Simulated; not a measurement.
# The (100) face of CsCl-type HfRu (slab Hf3Ru2): surface electronic structure, part 3 of 3

How far below the vacuum do the levels of the (100) face of CsCl-type HfRu (slab Hf3Ru2) lie, and where along the normal do they sit? Spin–orbit coupling is left out of the bands unless a step names it.

DFT, LDA, plane-wave PAW, default files, scalar-relativistic (the session's first sound run).

So far, work function, upper face (eV): step 3 (relaxing the atoms) 4.21; step 4 (layer-resolved bands, DOS and potential) 4.19.

## (5) With PBEsol

This step: DFT, PBEsol, plane-wave PAW, default files, scalar-relativistic.

The run is repeated with PBEsol on the same cell, to see how much the levels hang on the functional.

The input, input.yaml:

```yaml
crystal:
  lattice:
    - [3.233, 0.0, 0.0]
    - [0.0, 3.233, 0.0]
    - [0.0, 0.0, 20.466]
  atoms:
    - { symbol: Hf, position: [1.0, 1.0, 0.6492916707] }
    - { symbol: Ru, position: [0.5, 0.5, 0.5800306663] }
    - { symbol: Hf, position: [1.0, 1.0, 0.5] }
    - { symbol: Ru, position: [0.5, 0.5, 0.4199693337] }
    - { symbol: Hf, position: [1.0, 1.0, 0.3507083293] }
kpoints:
  mp_grid: { grid: [12, 12, 1] }
scf:
  occupations: { method: fermi_dirac, width: 0.05 }
  n_extra_bands: 8
hamiltonian:
  xc: pbesol
  pseudopotentials: { kind: paw }
output:
  forces: true
  write_potential: true
  volumetric_format: []
  eigenstates:
    kpoints:
      - [0.5, 0.5, 0.0]
      - [0.475, 0.475, 0.0]
      - [0.45, 0.45, 0.0]
      - [0.425, 0.425, 0.0]
      - [0.4, 0.4, 0.0]
      - [0.375, 0.375, 0.0]
      # [... 40 more points ...]
      - [0.5, 0.42857143, 0.0]
      - [0.5, 0.46428571, 0.0]
    e_range: [-8.0, 4.0]
    unfold:
      supercell_matrix: [[1, 0, 0], [0, 1, 0], [0, 0, 1]]
      layers:
        axis: 3
        edges: [0.155263, 0.439977, 0.440077, 0.559922, 0.560022, 0.844737]
```

On the command line:

```console
> dft run input.yaml --threads 4 --pin off --max-ram 12288MiB --backend cpu --events-out ev --progress --plain --runs-dir out
```

Numbers of over 12 decimals in the logs are rounded to 6 here.

Log:

```text
[...]
Crystal: 5 atoms, lattice volume = 213.917 Å³
Basis set: ecut = 420 eV, 4221 PW (Γ), exchange–correlation on 48×48×288 points (8 copies of the dense FFT grid, shifted against one another)
Bands: 63, of which v1, the nominal top of the filled ones, is band 55 counted from 1 (54 counted from 0)
Symmetry: 16 space group operations
[...]
k-points: 28 of 144
[...]
SCF iter   1: F=—  HF=-58427.331527 eV  |F-HF|=—  |Δ(HF+E_count)|=         —  Δρ=1.36e-2  dr2=1.20e0  ethr=1.77e-3  ⟨swp⟩=6.2  Hψ=5991  notcnv=0
[...]
SCF iter  10: F=-58427.251937 eV  HF=-58427.251937 eV  |F-HF|=7.50e-9  |Δ(HF+E_count)|=   1.66e-8  Δρ=2.28e-6  dr2=2.86e-8  ethr=9.09e-11  ⟨swp⟩=10.2  Hψ=14425  notcnv=0
SCF 1 converged in 10 iterations: F = -58427.251937 eV  dr2 = 2.86e-8
[...]
SCF converged after 10 iterations
Free energy (F): -58427.251937 eV
[...]
Internal energy: -58427.208726 eV  (E = F + TS)
E sigma→0 (E₀):  -58427.230331 eV
Entropy (-TS):   -0.043211 eV (-8.642 meV/atom)
Fermi energy:    7.119462 eV
[...]
--- Forces (eV/Å), atoms counted from 1 ---
  atom   1  Hf     0.00000000     0.00000000     0.39342863
  atom   2  Ru     0.00000000    -0.00000000    -0.06727904
  atom   3  Hf     0.00000000     0.00000000     0.00000000
  atom   4  Ru    -0.00000000    -0.00000000     0.06727904
  atom   5  Hf     0.00000000     0.00000000    -0.39342863
  max |Σ_I F_I| component: 1.89e-29 eV/Å
--- Band table (eV; the first three rows and the last of 28) ---
  k-point 0: bands = [... 51 lower, 5.2173, 5.2173, 5.4106, 6.0627, 6.9382, 7.0825, 7.3947, 8.5157, ... 4 higher]
  k-point 1: bands = [... 51 lower, 5.1465, 5.1819, 5.4205, 6.4011, 6.8772, 7.0770, 7.4652, 8.5388, ... 4 higher]
  k-point 2: bands = [... 51 lower, 5.1209, 5.2020, 5.3576, 6.7587, 6.9761, 7.1103, 7.7482, 8.4910, ... 4 higher]
  k-point 27: bands = [... 51 lower, 5.3859, 6.5256, 6.5256, 6.8318, 6.8637, 7.2881, 7.4966, 9.1529, ... 4 higher]
```

Elapsed: 6.8 s, on 4 threads of Intel Xeon 6975P-C (Granite Rapids), shared host; peak memory 0.88 GiB.

This step gave:

```yaml
free_energy: -58427.2519 eV
energy_at_zero_smearing: -58427.2303 eV
smearing_term_ts: 0.04321 eV
fermi_energy: 7.119 eV
work_function_upper_face: 4.074 eV
work_function_lower_face: 4.074 eV
```

A(k,E), total over k along the path and E. Zero: Fermi level.

Ten even steps from '_' (0.0 eV⁻¹) to '@' (7.3 eV⁻¹), each cell a mean:
```
--==++++==++**####**++++++++++--::==**++====##==::::==**==--
__..--==****====--======++============++==----++**++==--..__
__..--##%%**++--..............::--================++++--..__
--==++==--==++++++--::::::::::::::....::----====::--::------
====::..____..::==++========--==::::::--------==**==========
++::______________..--::..::--------::::....::::::::....--++
::--..______________..::::::..____..::::::--::..__..--::::::
..::==::::::............::........::..::--------::--------..
**++==::..__..::====++%%@@%%**++==------::::::::----::--++**
..::==++--::::----**##**==++##**======--::::::::::..----::..
..::--**##********==....____..::==++==------==--::::----::..
%%##**##@@@@**==::..__________..::--==++++++++++++******##%%
========++####++--::..........::..::::::::----==++++**++====
::::--======++##++--::::::::::::::::::------==****##==--::::
::::::....__::::==++++++++++++**++++==--------::--::::::::::
::::::::::..__....::------------::::----::::----::..::::::::
..________....__................::::::------..____________..
____________....__..::..........__....______________________
______________....____......____....________________________
________________....____________..__________________________
__________________....______....____________________________
____________________..........______________________________
```
Columns: k along the path (Å⁻¹) from 0 to 3.32; rows upwards: E (eV) from -7.7 to 1.92.

Peaks of A(k,E) at the labelled points: for each region the eleven nearest the zero at most, each over 6 % of that point's highest, and the highest may be left out; weight and spread sum the levels within three half widths or 0.3 eV, so near peaks share levels. Peaks of the spectral function, the first 40 of 86 rows:

```csv
point,weight on,E (eV),A (1/eV),weight near the peak,rms spread of levels (eV)
M,total,-5.02,2.452,1,0
M,total,-4.54,2.586,1,0
M,total,-3.88,2.832,1,0
M,total,-3.2,7.802,5,0.109
M,total,-1.76,6.374,3,0.032
M,total,-0.58,5.334,4,0.161
M,total,-0.28,5.432,5,0.281
M,total,0.18,3.589,3,0.263
M,top,-5.02,0.92,0.391,0
M,top,-4.54,0.621,0.209,0
M,top,-3.88,1.149,0.437,0
M,top,-3.16,2.643,1.688,0.112
M,top,-1.76,2.33,1.094,0.032
M,top,-0.58,2.089,1.67,0.161
M,top,-0.28,2.375,2.075,0.274
M,top,0.18,1.415,1.194,0.265
M,middle,-5.02,0.609,0.218,0
M,middle,-4.54,1.344,0.583,0
M,middle,-3.86,0.532,0.124,0
M,middle,-3.28,2.762,1.618,0.088
M,middle,-1.76,1.711,0.81,0.033
M,middle,-0.58,1.153,0.658,0.144
M,middle,0.36,0.915,0.519,0.1
Γ,total,-7.56,2.187,1,0
Γ,total,-6.1,2.291,1,0
Γ,total,-5.14,2.684,2,0.219
Γ,total,-4.54,4.414,3,0.13
Γ,total,-3.84,2.562,1,0
Γ,total,-1.92,10.91,6,0.091
Γ,total,-1.06,2.72,1,0
Γ,total,-0.08,3.974,3,0.191
Γ,total,0.26,2.987,3,0.191
Γ,total,1.42,5.825,3,0.07
Γ,total,1.92,3.926,3,0.209
Γ,top,-7.56,0.609,0.275,0
Γ,top,-6.1,1.039,0.461,0
Γ,top,-5.14,0.984,0.622,0.215
Γ,top,-4.54,1.724,1.093,0.12
Γ,top,-3.84,1.052,0.418,0
Γ,top,-1.92,3.909,2.226,0.098
```

From the Fermi level. The planar mean, electrostatic potential by z:

| z (Å) | planar mean, electrostatic potential (eV) |
| --- | --- |
| 0.0 | 4.07 |
| 0.5 | 4.07 |
| 1.0 | 4.07 |
| 1.5 | 4.07 |
| 2.0 | 4.07 |
| 2.5 | 4.07 |
| 3.0 | 4.06 |
| 3.5 | 4.05 |
| 4.0 | 4.00 |
| 4.5 | 3.85 |
| 5.0 | 3.47 |
| 5.5 | 2.46 |
| 6.0 | 0.00404 |
| 6.5 | -6.01 |
| 7.0 | -11.2 |
| 7.5 | -11.3 |
| 8.0 | -11.6 |
| 8.5 | -17.2 |
| 9.0 | -12.4 |
| 9.5 | -7.31 |
| 10.0 | -10.8 |
| 10.5 | -10.7 |
| 11.0 | -7.25 |
| 11.5 | -13.0 |
| 12.0 | -17.0 |
| 12.5 | -11.2 |
| 13.0 | -11.4 |
| 13.5 | -11.1 |
| 14.0 | -5.48 |
| 14.5 | 0.271 |
| 15.0 | 2.56 |
| 15.5 | 3.51 |
| 16.0 | 3.87 |
| 16.5 | 4.00 |
| 17.0 | 4.05 |
| 17.5 | 4.06 |
| 18.0 | 4.07 |
| 18.5 | 4.07 |
| 19.0 | 4.07 |
| 19.5 | 4.07 |
| 20.0 | 4.07 |

Levels are drawn here with a half width of 0.15 eV, so heights of A(k,E) don't compare between steps with other widths.

Side by side:

```
                      quantity  this run  base run  difference
work function, upper face (eV)    4.0736    4.1859      -0.112
work function, lower face (eV)    4.0736    4.1859      -0.112
```

One result that differs is the work function, upper face, 4.07 eV against 4.19 eV.

## (6) Other settings

This step: DFT, LDA, plane-wave PAW, default files, scalar-relativistic; changed: scf.mixing.algorithm = "broyden", scf.mixing.beta = 0.1, scf.mixing.ndim = 8.

Some settings are changed to see whether the read-outs move.

input.yaml, the sections that differ from step 5:

```yaml
scf:
  occupations: { method: fermi_dirac, width: 0.05 }
  n_extra_bands: 8
  mixing: { algorithm: broyden, beta: 0.1, ndim: 8 }
hamiltonian:
  xc: lda
  pseudopotentials: { kind: paw }
output:
  forces: true
  write_potential: true
  volumetric_format: []
  dos:
    projected: true
    de: 0.05
    e_range: [-30, 12]
    method: { smearing: { sigma: 0.15, scheme: gaussian } }
# crystal, kpoints: as in step 5
```

Log:

```text
[...]
Crystal: 5 atoms, lattice volume = 213.917 Å³
Basis set: ecut = 420 eV, 4221 PW (Γ)
Bands: 63, of which v1, the nominal top of the filled ones, is band 55 counted from 1 (54 counted from 0)
Symmetry: 16 space group operations
[...]
k-points: 28 of 144
[...]
SCF iter   1: F=—  HF=-57947.347512 eV  |F-HF|=—  |Δ(HF+E_count)|=         —  Δρ=1.41e-2  dr2=1.29e0  ethr=1.77e-3  ⟨swp⟩=6.3  Hψ=5975  notcnv=0  defer=1
[...]
SCF iter  15: F=-57947.255263 eV  HF=-57947.255263 eV  |F-HF|=5.79e-8  |Δ(HF+E_count)|=   1.63e-9  Δρ=4.48e-6  dr2=5.13e-8  ethr=9.09e-11  ⟨swp⟩=11.5  Hψ=16720  notcnv=0
SCF 1 converged in 15 iterations: F = -57947.255263 eV  dr2 = 5.13e-8
[...]
SCF converged after 15 iterations
Stability not checked: this state was not tested for a lower state beside it, because the mixer in use, unlike msr1, does not test its closes by its own steps (another_mixer; see scf.mixing.algorithm and scf.lower_state_search)
Free energy (F): -57947.255263 eV
[...]
Internal energy: -57947.211078 eV  (E = F + TS)
E sigma→0 (E₀):  -57947.233170 eV
Entropy (-TS):   -0.044184 eV (-8.837 meV/atom)
Fermi energy:    6.967172 eV
[...]
--- Forces (eV/Å), atoms counted from 1 ---
  atom   1  Hf     0.00000000     0.00000000    -0.01543184
  atom   2  Ru     0.00000000     0.00000000    -0.00805551
  atom   3  Hf     0.00000000     0.00000000     0.00000000
  atom   4  Ru     0.00000000     0.00000000     0.00805551
  atom   5  Hf     0.00000000     0.00000000     0.01543184
  max |Σ_I F_I| component: 1.73e-18 eV/Å
--- Band table (eV; the first three rows and the last of 28) ---
  k-point 0: bands = [... 51 lower, 5.0855, 5.0855, 5.2796, 5.9063, 6.8011, 6.9410, 7.2336, 8.3421, ... 4 higher]
  k-point 1: bands = [... 51 lower, 5.0195, 5.0515, 5.2918, 6.2467, 6.7346, 6.9332, 7.3044, 8.3692, ... 4 higher]
  k-point 2: bands = [... 51 lower, 4.9945, 5.0868, 5.2299, 6.6068, 6.8208, 6.9594, 7.5890, 8.3247, ... 4 higher]
  k-point 27: bands = [... 51 lower, 5.2608, 6.4076, 6.4076, 6.6859, 6.7175, 7.1357, 7.3362, 9.0058, ... 4 higher]
```

Wall time 4.8 s (4 threads); peak memory 0.85 GiB.

This step gave:

| Property | Result |
| --- | --- |
| free energy | -57947.2553 eV |
| energy at zero smearing | -57947.2332 eV |
| smearing term TS | 0.04418 eV |
| Fermi energy | 6.967 eV |
| work function, upper face | 4.186 eV |
| work function, lower face | 4.186 eV |

This run's widths, added to any smearing of the DOS itself: Gaussian 0.45 eV, Lorentzian 0.05 eV. The intensity by binding energy, zero at the Fermi level; values in % of the maximum within 13 eV:

```
binding energy (eV)  21.2 eV   100 eV   150 eV  1486.7 eV  5950 eV
                  0     32.0    0.542    0.172      0.693     3.20
                  2     70.9    0.844    0.731       1.89     5.51
                  4     79.4     1.02    0.781       2.10     6.88
                  6     1.61   0.0763   0.0489     0.0948    0.727
                  8    0.120   0.0389   0.0387     0.0422   0.0598
                 10   0.0553    0.137    0.139      0.145    0.149
                 12        -     55.9     57.6       61.3     61.6
                 14        -    0.249    0.251      0.254    0.256
                 16        -   0.0489   0.0493     0.0505   0.0516
                 18        -   0.0205   0.0206     0.0213   0.0220
                 20        -   0.0112   0.0113     0.0117   0.0123
                 22        -  0.00708  0.00714    0.00742  0.00788
```

Spectra as before, but with a recipe of its own (widths, and in some runs the light), which changes peak heights and what is resolved: Gaussian 0.45 eV, Lorentzian 0.05 eV plus 0 times the binding energy, unpolarised light, analyser at 90°, emission 0° from the normal, Fermi edge at 300 K; some photon energies differ too.

The two runs compared:

| quantity | this run | base run | difference |
| --- | --- | --- | --- |
| work function, upper face (eV) | 4.186 | 4.1859 | 1.0e-4 |
| work function, lower face (eV) | 4.186 | 4.1859 | 1.0e-4 |
| DOS at the Fermi level (states/eV/cell) | 5.4905 | 5.4904 | 1.0e-4 |

The work function move by 0.00 eV at most against the base run, and the converged energy is the same to the last digits.

## (7) Outcome

- work function: 4.19 eV
- states held at the top: -0.03 eV at Γ (49 % on each face); -0.17 eV at Γ (48 % on each face); 0.27 eV at Γ (47 % on each face)
- Hf 5d centre of the filled part above −10 eV, from the plotted curve, layer 1: -2.36 eV
- Hf 5d centre of the filled part above −10 eV, from the plotted curve, layer 3: -2.99 eV

**Reading.** The Fermi level of the (100) face of CsCl-type HfRu (slab Hf3Ru2) lies 4.19 eV below the vacuum. 3 levels of weight over 0.3 between −3.0 and 1.7 eV at the labelled points keep to the outer layers (over 36 % in the top region, under 6 % in the middle), as surface states do (in so thin a slab a quantum-well level with a node in the middle can look the same); of these the nearest to the zero is at -0.03 eV (Γ). At 21.2 eV the valence spectrum has its highest listed peaks within 10.7 eV at 0.1 eV (Hf 5d), 3.1 eV (Ru 4d) and 3.9 eV (Ru 4d). At 1486.7 eV the valence spectrum has its highest listed peaks within 13 eV at 11.9 eV (Hf 4f) and 12.4 eV (Hf 4f). The shell named is the one with most of the intensity, cross sections included, not always the one with most states there. With PBEsol, the work function moves from 4.19 to 4.07 eV. Semilocal functionals put filled localised shells such as Hf 4f too near the top of the filled states. Small or evenly spaced maxima in the DOS and spectra can be ripples of the k-mesh or the slab's few quantum-well levels. Spin–orbit coupling is left out, which matters for the heavy atoms here. The slab's own atoms span 6.1 Å, so bulk bands appear as a few quantum-well levels, and states of the two faces can mix.

[Logs are printed without paths, hosts, clocks, repeated set-up lines and the standing remarks that a program may print on its own settings, such as how far it seeks lower states.]

[Hosts, paths, dates, database ids (printed as entryN), source tags and the programs' standing remarks are cut or masked in the printed files.]

[Maps of the electrostatic potential energy from the program leave out the sawtooth potential of an applied field or a dipole correction, so their vacuum need not be flat; work functions include it.]
